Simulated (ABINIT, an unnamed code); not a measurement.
An input for ABINIT 10.8.3.22 (patched build) (BeSe (F-43m)):

```
acell 3*1.0 Angstrom
rprim 
  -0.000000000000 2.535000000000 2.535000000000
  2.535000000000 0.000000000000 2.535000000000
  2.535000000000 2.535000000000 -0.000000000000
ntypat 2
znucl 4 34
natom 2
typat 1 2
xred 
  0.000000000000 0.000000000000 0.000000000000
  0.250000000000 0.250000000000 0.250000000000
pp_dirpath "pseudos"
pseudos "Be.upf, Se.upf"
ecut 39
ngkpt 8 8 8
nshiftk 1
shiftk 0.11 0.21 0.31
kptopt 3
chksymbreak 0
istwfk *1
occopt 1
irdwfk 1
optdriver 99
bs_calctype 1
mbpt_sciss 1.668 eV
bs_loband 8
nband 14
bs_exchange_term 1
bs_coulomb_term 21
bs_coupling 0
bs_algorithm 2
bs_freq_mesh 0 12 0.1 eV
zcut 0.15 eV
ecuteps 3
ecutwfn 19.5
inclvkb 2
mdf_epsinf 6.08
irdden 1
bs_haydock_niter 300
bs_haydock_tol -0.02 0
indata_prefix "in"
outdata_prefix "out"
tmpdata_prefix "tmp"
```

The database entry behind the starting cell differs from later determinations by our own check (about 1.3 % short), so it need not match the best structure at ambient conditions.

```sh
abinit run.abi > log
```

Estimate wall time and host memory on 1 MPI rank of Arm Neoverse V1, shared host.

It took 25 min; on shared hardware allow 13 min to 50 min. Peak host memory was 2.2 GiB.

The kernel grows as the square of the matrix size, and full diagonalisation as its cube.

[Paths, hosts, dates, memory and timing lines, banners, echoed tables and standing remarks are left out of the program output.]

[Logs are printed without paths, hosts, clocks, repeated set-up lines and the standing remarks that a program may print on its own settings, such as how far it seeks lower states.]

[Runs of the session that timed out or met a known fault of the program may be left out.]

[Hosts, paths, dates, database ids (printed as entryN), source tags and the programs' standing remarks are cut or masked in the printed files.]

[G0W0 gaps are taken among the corrected bands and points alone; a level outside them can change the order at an edge.]

[Where the unnamed code stands beside ABINIT at settings called matched, ABINIT's density can come from a denser mesh and the files from another edition; pairs whose starting gaps differed by over 0.03 eV were left out, so agreement reads better than it is.]
